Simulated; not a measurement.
# Mg2Ge (Fm-3m): a band-gap study from PBE to G0W0 at the band limit, part 2 of 3

Wanted: the gap of Mg2Ge (Fm-3m) by functionals, hybrids and G0W0, carried to the basis limit, with what remains uncertain.

Density functionals, hybrids, G0W0, plane waves, PAW. Known limits of the many-body steps: not at the basis limit; mesh may overstate the screening; no spin-orbit coupling; coarse k mesh.

So far. Step 7 (PBE0): The gap stands +1.01 eV against PBE. Step 8 (DDH-PBE0): The gap stands +0.21 eV against PBE; the share of exchange is 0.061, one over an ε∞ of 16.4.

The database entry behind the starting cell differs from later determinations by our own check (0.1 to 0.3 % short, probably kX units), so it need not match the best structure at ambient conditions.

In doubt: masses and optical values from hybrid runs of this build are listed as unsure (step 13), which bears on the screening that GW takes from such a start.

## 9. Dielectric tensor

ε∞ sets how strongly the crystal screens. Perturbation theory gives it with local fields and without a sum over empty bands.

This step: dielectric response by perturbation theory, PBE, plane waves, PAW; PAW set soft_1.

input.yaml reads:

```yaml
crystal:
  lattice:
    - [0.0, 3.189, 3.189]
    - [3.189, 0.0, 3.189]
    - [3.189, 3.189, 0.0]
  atoms:
    - { symbol: Mg, position: [0.25, 0.25, 0.25] }
    - { symbol: Mg, position: [0.75, 0.75, 0.75] }
    - { symbol: Ge, position: [0.0, 0.0, 0.0] }
kpoints:
  mp_grid: { grid: [6, 6, 6] }
hamiltonian:
  xc: pbe
  pseudopotentials: { kind: paw, paw: { folder: soft_1 } }
scf:
  occupations: { method: fixed }
dielectric: {}
```

Command:

```bash
> dft run input.yaml --threads 24 --pin off --max-ram 82944MiB --backend cuda --events-out ev --progress --plain --runs-dir out --devices 1 --max-vram 78GiB
```

Numbers of over 12 decimals in the logs are rounded to 6 here.

Output:

```text
GPUs: using 1 of 1 available (devices: 1).
[...]
Crystal: 3 atoms, lattice volume = 64.862 Å³
Basis set: ecut = 420 eV, 1243 PW (Γ), exchange–correlation on 64×64×64 points (8 copies of the dense FFT grid, shifted against one another)
Bands: 21, of which v1, the nominal top of the filled ones, is band 17 counted from 1 (16 counted from 0)
Symmetry: 48 space group operations
k-points: 30 of 216 (irreducible under 8 space group operations, time reversal used)
[...]
SCF iter   1: F=—  HF=-8143.437528 eV  |F-HF|=—  |Δ(HF+E_count)|=         —  Δρ=3.29e-2  dr2=5.60e-1  ethr=3.10e-3  ⟨swp⟩=4.9  Hψ=2518  notcnv=0  defer=55
[...]
SCF iter   2: F=—  HF=-8143.370934 eV  |F-HF|=—  |Δ(HF+E_count)|=   6.66e-2  Δρ=1.37e-2  dr2=9.32e-2  ethr=1.65e-3  ⟨swp⟩=2.0  Hψ=1207  notcnv=0  defer=53
[...]
SCF iter   8: F=-8143.392094 eV  HF=-8143.392094 eV  |F-HF|=1.82e-12  |Δ(HF+E_count)|=   5.94e-9  Δρ=2.27e-7  dr2=5.20e-11  ethr=1.00e-12  ⟨swp⟩=3.8  Hψ=2526  notcnv=0
SCF 1 converged in 8 iterations: F = -8143.392094 eV  dr2 = 5.20e-11
[...]
the response reads at least the filled bands of the reference SCF and the lowest empty band at each k-point, and that SCF's band table does not vouch for those bands. The notice of the band table in this run's record says why
[...]
k-points: 60
[...]
Eigensolver: Dense (60 Hₖ)
[...]
SCF 1 converged in 5 iterations: F = -8143.414120 eV  dr2 = 9.03e-10
[...]
SCF converged after 8 iterations
Free energy (F): -8143.392094 eV
[...]
Internal energy: -8143.392094 eV  (E = F + TS)
E sigma→0 (E₀):  -8143.392094 eV
Fermi energy:    6.895925 eV
[...]
--- Band table (eV; the first three rows and the last of 30) ---
  k-point 0: bands = [... 13 lower, -2.8601, 6.8959, 6.8959, 6.8959, 7.9531, 9.7183, 9.7183, 9.7183]
  k-point 1: bands = [... 13 lower, -2.6308, 4.9798, 6.6435, 6.6435, 8.5234, 10.1250, 10.1250, 10.6593]
  k-point 2: bands = [... 13 lower, -2.0415, 2.9617, 6.2939, 6.2939, 8.0969, 9.9292, 9.9292, 11.9934]
  k-point 29: bands = [... 13 lower, -1.1298, 2.7460, 3.8352, 4.3213, 8.6209, 9.1947, 11.8985, 12.3481]
--- Dielectric response (ions clamped): 3 representative field directions + reference, inside a basis on a mesh of 512 k-points (Σ response iterations 15) ---
  ε∞ (high-frequency dielectric tensor):
       16.422800     0.000000    -0.000000
        0.000000    16.422800    -0.000000
       -0.000000    -0.000000    16.422800
  Born effective charges Z* (e; rows j = field, columns β = displacement):
    site 0:
         1.80779    0.00000   -0.00000
        -0.00000    1.80779    0.00000
        -0.00000    0.00000    1.80779
    site 1:
         1.80779    0.00000   -0.00000
         0.00000    1.80779   -0.00000
        -0.00000    0.00000    1.80779
    site 2:
        -3.61559   -0.00000    0.00000
        -0.00000   -3.61559    0.00000
         0.00000   -0.00000   -3.61559
  Z* charge neutrality: 1.193e-3 e pre-enforcement
  solved inside a basis spanned on kpoints, on 8×8×8 k-points transformed towards the longest dipole: ε∞ is read to err by 5.5e-2, Z* by 1.6e-2 e (field_mesh: kpoints solves on kpoints); Z* is corrected for what the basis lacks
```

The job ended after 9.3 s (1 × NVIDIA GB200 (shared by 2 runs) with 24 threads of Arm Neoverse V2, shared host; peak memory 1.5 GiB).

This step gave:

- stated error of ε∞: 0.055

One over ε∞ averages 0.06, well under the quarter of exact exchange in PBE0, which by this rule of thumb may open the gap too far, though a start with so narrow a gap overstates ε∞.

High-frequency dielectric tensor:

```
16.42  0.00  0.00
 0.00 16.42  0.00
 0.00  0.00 16.42
```

## 10. G0W0, 4×4×4 mesh, 68 empty bands, screening to 60 eV, PAW set soft_1 files

Now the one-shot GW correction: screening in the RPA, then the self-energy of the levels asked for. This step takes PAW set soft_1 files.

This step: G0W0 on PBE, plane waves, PAW; PAW set soft_1.

input.yaml, the sections that differ from step 9:

```yaml
kpoints:
  mp_grid: { grid: [4, 4, 4] }
gw:
  n_empty_bands: 68
  ecut_chi: 60
  qp_bands: [v2, c2]
  qp_kpoints: band_edges
  screening: { model: contour_deformation }
# crystal, hamiltonian, scf: as in step 9
# dielectric: removed
```

Output:

```text
GPUs: using 1 of 1 available (devices: 1).
[...]
GPU FFT provider: cuFFT
GPU libraries: cuBLAS 13.8.1, cuFFT 12.4.0, cuSOLVER 12.3.2
[...]
Crystal: 3 atoms, lattice volume = 64.862 Å³
Basis set: ecut = 420 eV, 1243 PW (Γ)
Bands: 21, of which v1, the nominal top of the filled ones, is band 17 counted from 1 (16 counted from 0)
Symmetry: 48 space group operations
[...]
k-points: 8 of 64
[...]
1    19     10.1600    -5.7729    -4.0753    -9.9193  0.7461    10.2313    10.2312  root
[...]
6    16      4.9103   -13.1297     1.8410   -10.9302  0.7309     4.5492     4.5518  root
     6    17      4.9103   -13.1297     1.8410   -10.9302  0.7309     4.5492     4.5518  root
     6    18      7.0431    -5.0799    -3.3404    -8.3769  0.7671     6.9998     6.9998  root
     6    19      7.4510    -6.6920    -3.4165   -10.2158  0.7623     7.5585     7.5583  root
[key lines of the parts left out:]
SCF converged after 7 iterations
Free energy (F): -8143.237907 eV
Fermi energy:    6.936928 eV
```

The job ended after 2.4 s (1 × NVIDIA GB200 (shared by 2 runs) with 24 threads; peak memory 1.2 GiB).

Numbers from this step:

```
bands summed                                 : 85
RPA ε∞ on this mesh (eigenvalues)            : 37.73, 37.73, 37.73
plane waves in the screening matrix          : 65
G0W0 gap on the mesh                         : 0.2895 eV
k of the valence top                         : 0, 0, 0
k of the conduction bottom                   : 0, -0.5, -0.5
starting gap on the mesh                     : 0.1062 eV
least direct G0W0 gap on the computed points : 1.663 eV
```

The gap on the mesh goes from 0.11 eV to 0.29 eV, a correction of +0.18 eV. Between the two edge states, bare exchange in place of the xc potential would open the gap by 4.61 eV, and correlation takes back 4.43 eV. The start differs from the 0.14 eV found before because the density comes from another mesh.

## 11. G0W0, 4×4×4 mesh, 193 empty bands, screening to 120 eV, PAW set soft_1 files

Bands and screening cutoff are moved together, since each hides the error of the other.

Edit input.yaml of step 10 so:

```diff
@@ -17,4 +17,4 @@
 gw:
-  n_empty_bands: 68
-  ecut_chi: 60
+  n_empty_bands: 193
+  ecut_chi: 120
   qp_bands: [v2, c2]
```

Output:

```text
GPUs: using 1 of 1 available (devices: 1).
[...]
GPU FFT provider: cuFFT
GPU libraries: cuBLAS 13.8.1, cuFFT 12.4.0, cuSOLVER 12.3.2
[...]
Crystal: 3 atoms, lattice volume = 64.862 Å³
Basis set: ecut = 420 eV, 1243 PW (Γ)
Bands: 21, of which v1, the nominal top of the filled ones, is band 17 counted from 1 (16 counted from 0)
Symmetry: 48 space group operations
[...]
k-points: 8 of 64
[...]
1    19     10.1600    -5.7729    -4.2111    -9.9193  0.7468    10.0955    10.0954  root
[...]
6    16      4.9103   -13.1297     1.6522   -10.9302  0.7303     4.3559     4.3631  root
     6    17      4.9103   -13.1297     1.6522   -10.9302  0.7303     4.3559     4.3631  root
     6    18      7.0431    -5.0799    -3.4487    -8.3769  0.7673     6.8913     6.8915  root
     6    19      7.4510    -6.6920    -3.5612   -10.2158  0.7623     7.4136     7.4136  root
[key lines of the parts left out:]
SCF converged after 7 iterations
Free energy (F): -8143.237907 eV
Fermi energy:    6.936928 eV
```

Run time: 2.6 s. Hardware: 1 × NVIDIA GB200 (shared by 2 runs) with 24 threads; peak memory 1.2 GiB.

This step gave:

* bands summed: 210
* RPA ε∞ on this mesh (eigenvalues): 37.80, 37.80, 37.80
* plane waves in the screening matrix: 181
* G0W0 gap on the mesh: 0.4563 eV
* k of the valence top: 0, 0, 0
* k of the conduction bottom: 0, -0.5, -0.5
* starting gap on the mesh: 0.1062 eV
* least direct G0W0 gap on the computed points: 1.665 eV

Against the run with 4×4×4 mesh, 68 empty bands, screening to 60 eV, PAW set soft_1 files, the gap moves by +0.17 eV.

## 12. G0W0, 4×4×4 mesh, 416 empty bands, screening to 200 eV, PAW set soft_1 files

Edit input.yaml of step 11 so:

```diff
@@ -17,4 +17,4 @@
 gw:
-  n_empty_bands: 193
-  ecut_chi: 120
+  n_empty_bands: 416
+  ecut_chi: 200.0
   qp_bands: [v2, c2]
```

Output:

```text
GPUs: using 1 of 1 available (devices: 1).
[...]
GPU FFT provider: cuFFT
GPU libraries: cuBLAS 13.8.1, cuFFT 12.4.0, cuSOLVER 12.3.2
[...]
Crystal: 3 atoms, lattice volume = 64.862 Å³
Basis set: ecut = 420 eV, 1243 PW (Γ)
Bands: 21, of which v1, the nominal top of the filled ones, is band 17 counted from 1 (16 counted from 0)
Symmetry: 48 space group operations
[...]
k-points: 8 of 64
[...]
GPU buffer pool allocated for 32768 grid points (all kernels)
[...]
SCF iter   1: F=—  HF=-8143.286061 eV  |F-HF|=—  |Δ(HF+E_count)|=         —  Δρ=3.38e-2  dr2=6.19e-1  ethr=3.10e-3  ⟨swp⟩=4.9  Hψ=666  notcnv=0  defer=9
[...]
SCF iter   7: F=-8143.237907 eV  HF=-8143.237907 eV  |F-HF|=4.92e-9  |Δ(HF+E_count)|=   2.33e-7  Δρ=4.21e-6  dr2=5.36e-9  ethr=2.94e-10  ⟨swp⟩=5.9  Hψ=652  notcnv=0
SCF 1 converged in 7 iterations: F = -8143.237907 eV  dr2 = 5.36e-9
[...]
G₀W₀ screening: q 1/8
[... further progress lines ...]
[...]
SCF converged after 7 iterations
Free energy (F): -8143.237907 eV
[...]
Internal energy: -8143.237907 eV  (E = F + TS)
E sigma→0 (E₀):  -8143.237907 eV
Fermi energy:    6.936928 eV
[...]
--- Band table (eV; the first three rows and the last of 8) ---
  k-point 0: bands = [... 13 lower, -2.8211, 6.9369, 6.9369, 6.9369, 7.9880, 9.7247, 9.7247, 9.7247]
  k-point 1: bands = [... 13 lower, -2.3224, 3.9199, 6.4874, 6.4874, 8.3264, 10.1600, 10.1600, 11.7162]
  k-point 2: bands = [... 13 lower, -1.5664, 2.0547, 6.1964, 6.1964, 7.9291, 9.6580, 9.6580, 11.7378]
  k-point 7: bands = [... 13 lower, -1.0658, 3.2339, 3.2339, 4.2080, 9.6950, 10.6409, 10.6935, 10.6935]
[...]
0    16      6.9369   -13.1164     0.7142   -11.8031  0.7537     6.3327     6.3378  root
     0    17      6.9369   -13.1164     0.7142   -11.8031  0.7537     6.3327     6.3378  root
     0    18      7.9880    -7.9977    -4.1190   -12.0701  0.7629     7.9414     7.9414  root
     0    19      9.7247    -6.2251    -4.0541   -10.2189  0.7457     9.6644     9.6643  root
     1    16      6.4874   -13.0656     0.8534   -11.6214  0.7506     5.8904     5.8967  root
     1    17      6.4874   -13.0656     0.8534   -11.6214  0.7506     5.8904     5.8967  root
     1    18      8.3264    -7.2842    -3.9896   -11.2381  0.7582     8.2907     8.2907  root
     1    19     10.1600    -5.7729    -4.2343    -9.9193  0.7469    10.0724    10.0722  root
     2    16      6.1964   -13.2103     1.0161   -11.5933  0.7471     5.5885     5.5956  root
     2    17      6.1964   -13.2103     1.0161   -11.5933  0.7471     5.5885     5.5956  root
     2    18      7.9291    -7.5117    -3.8933   -11.3755  0.7609     7.8996     7.8996  root
     2    19      9.6580    -5.2987    -4.1119    -9.3105  0.7509     9.5580     9.5578  root
     3    16      5.6346   -12.9116     1.2048   -11.1153  0.7383     5.0371     5.0431  root
     3    17      5.6346   -12.9116     1.2048   -11.1153  0.7383     5.0371     5.0431  root
     3    18      8.2746    -6.5255    -3.8028   -10.2790  0.7570     8.2254     8.2253  root
     3    19      8.6543    -5.1055    -3.9359    -8.8768  0.7557     8.4902     8.4896  root
     4    16      4.2406   -12.8855     1.6514   -10.6858  0.7207     3.6880     3.6923  root
     4    17      5.4117   -13.0244     1.3246   -11.1029  0.7367     4.8069     4.8149  root
     4    18      7.9227    -5.6488    -3.7423    -9.2692  0.7623     7.8011     7.8008  root
     4    19     10.2293    -6.0509    -4.3336   -10.2548  0.7487    10.0998    10.0995  root
     6    16      4.9103   -13.1297     1.5945   -10.9302  0.7303     4.2960     4.3053  root
     6    17      4.9103   -13.1297     1.5945   -10.9302  0.7303     4.2960     4.3053  root
     6    18      7.0431    -5.0799    -3.4837    -8.3769  0.7673     6.8556     6.8565  root
     6    19      7.4510    -6.6920    -3.5842   -10.2158  0.7622     7.3906     7.3905  root
```

The job ended after 3.9 s (1 × NVIDIA GB200 (shared by 2 runs) with 24 threads; peak memory 1.5 GiB; 9.4 s of CPU time).

This step gave:

| Property | Result |
| --- | --- |
| bands summed | 433 |
| RPA ε∞ on this mesh (eigenvalues) | 37.81, 37.81, 37.81 |
| plane waves in the screening matrix | 411 |
| q-points in the mesh | 64 |
| G0W0 gap on the mesh | 0.5186 eV |
| k of the valence top | 0, 0, 0 |
| k of the conduction bottom | 0, -0.5, -0.5 |
| starting gap on the mesh | 0.1062 eV |
| Z at the valence top | 0.7537 |
| Z at the conduction bottom | 0.7673 |
| least direct G0W0 gap on the computed points | 1.604 eV |

Against the run with 4×4×4 mesh, 193 empty bands, screening to 120 eV, PAW set soft_1 files, the gap moves by +0.06 eV.

Limits: finite bands, cutoff and mesh; mesh may overstate the screening; no spin-orbit coupling; coarse k mesh. v1 is the top filled band, c1 the lowest empty one. The levels before and after the correction (eV, zero at the valence-band top of each column):

|  | conduction bottom | valence top |
| --- | --- | --- |
| Kohn-Sham | 0.11 | 0.00 |
| G0W0 | 0.52 | 0.00 |

|  | level | occupation | energy (eV) |
| --- | --- | --- | --- |
| Kohn-Sham | Γ v2-v1 | 2 | 0.000 |
| Kohn-Sham | Γ c1 | 0 | 1.051 |
| Kohn-Sham | Γ c2 | 0 | 2.788 |
| Kohn-Sham | (0 -0.5 -0.5) v2-v1 | 2 | -2.027 |
| Kohn-Sham | (0 -0.5 -0.5) c1 | 0 | 0.106 |
| Kohn-Sham | (0 -0.5 -0.5) c2 | 0 | 0.514 |
| G0W0 | Γ v2-v1 | 2 | 0.000 |
| G0W0 | Γ c1 | 0 | 1.604 |
| G0W0 | Γ c2 | 0 | 3.326 |
| G0W0 | (0 -0.5 -0.5) v2-v1 | 2 | -2.033 |
| G0W0 | (0 -0.5 -0.5) c1 | 0 | 0.519 |
| G0W0 | (0 -0.5 -0.5) c2 | 0 | 1.053 |

The parts of the quasiparticle energy at the two band edges (eV; QP = start + Σx + Σc − Vxc):

| run | edge | start | Σx | Σc | Vxc | Z | QP |
| --- | --- | --- | --- | --- | --- | --- | --- |
| 85 bands | valence top | 6.94 | -13.12 | 1.09 | -11.80 | 0.75 | 6.71 |
| 85 bands | conduction bottom | 7.04 | -5.08 | -3.34 | -8.38 | 0.77 | 7.00 |
| 210 bands | valence top | 6.94 | -13.12 | 0.81 | -11.80 | 0.75 | 6.44 |
| 210 bands | conduction bottom | 7.04 | -5.08 | -3.45 | -8.38 | 0.77 | 6.89 |
| 433 bands | valence top | 6.94 | -13.12 | 0.71 | -11.80 | 0.75 | 6.34 |
| 433 bands | conduction bottom | 7.04 | -5.08 | -3.48 | -8.38 | 0.77 | 6.86 |

## 13. G0W0@HSE06, 4×4×4 mesh, 193 empty bands, screening to 120 eV, PAW set soft_1 files

One-shot GW remembers its start. Another functional's orbitals and levels show by how much. Bands and cutoff differ from the step before, so it is read against an earlier run that matches them.

This step: G0W0 on HSE06, plane waves, PAW; PAW set soft_1.

Edit input.yaml of step 12 so:

```diff
@@ -12,3 +12,3 @@
 hamiltonian:
-  xc: pbe
+  xc: hse06
   pseudopotentials: { kind: paw, paw: { folder: soft_1 } }
@@ -17,4 +17,4 @@
 gw:
-  n_empty_bands: 416
-  ecut_chi: 200.0
+  n_empty_bands: 193
+  ecut_chi: 120
   qp_bands: [v2, c2]
```

Output:

```text
GPUs: using 1 of 1 available (devices: 1).
[...]
Crystal: 3 atoms, lattice volume = 64.862 Å³
Basis set: ecut = 420 eV, 1243 PW (Γ)
Bands: 21, of which v1, the nominal top of the filled ones, is band 17 counted from 1 (16 counted from 0)
Symmetry: 48 space group operations
[...]
k-points: 8 of 64
[...]
1    17      6.1550   -13.0832     0.9001   -11.9164  0.7729     5.8875     5.8883  root
     1    18      8.6686    -7.0395    -3.8199   -10.7573  0.7794     8.5666     8.5664  root
     1    19     10.4886    -5.6220    -4.0464    -9.4581  0.7674    10.2788    10.2783  root
[...]
6    16      4.4072   -13.1342     1.5276   -11.3997  0.7530     4.1998     4.2004  root
     6    17      4.4072   -13.1342     1.5276   -11.3997  0.7530     4.1998     4.2004  root
     6    18      7.1597    -4.9365    -3.3896    -8.1581  0.7892     6.9920     6.9917  root
     6    19      7.6639    -6.4883    -3.4889    -9.8672  0.7836     7.5540     7.5538  root
```

Wall time 6.9 s (1 × NVIDIA GB200 (shared by 2 runs) with 24 threads); peak memory 1.3 GiB.

This step gave:

```
bands summed                                 : 210
RPA ε∞ on this mesh (eigenvalues)            : 20.61, 20.61, 20.61
plane waves in the screening matrix          : 181
G0W0 gap on the mesh                         : 0.6356 eV
k of the valence top                         : 0, 0, 0
k of the conduction bottom                   : 0, -0.5, -0.5
starting gap on the mesh                     : 0.5213 eV
least direct G0W0 gap on the computed points : 1.965 eV
```

Against the run with 4×4×4 mesh, 193 empty bands, screening to 120 eV, PAW set soft_1 files on PBE, the gap moves by +0.18 eV, while the start moved by +0.42 eV.

## 14. G0W0@PBE, 4×4×4 mesh, 193 empty bands, screening to 120 eV, plasmon pole, PAW set soft_1 files

A plasmon pole stands in for the full frequency dependence of the screening; this run shows what that costs in accuracy.

This step: G0W0 on PBE, plane waves, PAW; PAW set soft_1.

Edit input.yaml of step 13 so:

```diff
@@ -12,3 +12,3 @@
 hamiltonian:
-  xc: hse06
+  xc: pbe
   pseudopotentials: { kind: paw, paw: { folder: soft_1 } }
@@ -21,2 +21,2 @@
   qp_kpoints: band_edges
-  screening: { model: contour_deformation }
+  screening: { model: godby_needs }
```

Output:

```text
GPUs: using 1 of 1 available (devices: 1).
[...]
GPU FFT provider: cuFFT
GPU libraries: cuBLAS 13.8.1, cuFFT 12.4.0, cuSOLVER 12.3.2
[...]
Crystal: 3 atoms, lattice volume = 64.862 Å³
Basis set: ecut = 420 eV, 1243 PW (Γ)
Bands: 21, of which v1, the nominal top of the filled ones, is band 17 counted from 1 (16 counted from 0)
Symmetry: 48 space group operations
[...]
k-points: 8 of 64
[...]
1    19     10.1600    -5.7729    -4.2569    -9.9193  0.7745    10.0497    10.0497  root
[...]
6    16      4.9103   -13.1297     1.5593   -10.9302  0.7576     4.2651     4.2702  root
     6    17      4.9103   -13.1297     1.5593   -10.9302  0.7576     4.2651     4.2702  root
     6    18      7.0431    -5.0799    -3.5150    -8.3769  0.7853     6.8255     6.8251  root
     6    19      7.4510    -6.6920    -3.6257   -10.2158  0.7786     7.3492     7.3491  root
[key lines of the parts left out:]
SCF converged after 7 iterations
Free energy (F): -8143.237907 eV
Fermi energy:    6.936928 eV
```

Elapsed: 3.2 s, on 1 × NVIDIA GB200 (shared by 2 runs) with 24 threads; peak memory 1.2 GiB; 8.8 s of CPU time.

This step gave:

| Property | Result |
| --- | --- |
| bands summed | 210 |
| plasmon-pole fit frequency | 26.88 eV |
| RPA ε∞ on this mesh (eigenvalues) | 37.80, 37.80, 37.80 |
| plane waves in the screening matrix | 181 |
| G0W0 gap on the mesh | 0.4302 eV |
| k of the valence top | 0, 0, 0 |
| k of the conduction bottom | 0, -0.5, -0.5 |
| starting gap on the mesh | 0.1062 eV |
| least direct G0W0 gap on the computed points | 1.698 eV |

Against the run with 4×4×4 mesh, 193 empty bands, screening to 120 eV, PAW set soft_1 files, the gap moves by −0.03 eV.

[end of part 2 of 3]

[Paths, hosts, dates, memory and timing lines, banners, echoed tables and standing remarks are left out of the program output.]

[Logs are printed without paths, hosts, clocks, repeated set-up lines and the standing remarks that a program may print on its own settings, such as how far it seeks lower states.]

[Runs of the session that timed out or met a known fault of the program may be left out.]

[Cells called generated may have been cut or substituted from an entry of the Crystallography Open Database or the Materials Project.]

[Hosts, paths, dates, database ids (printed as entryN), source tags and the programs' standing remarks are cut or masked in the printed files.]
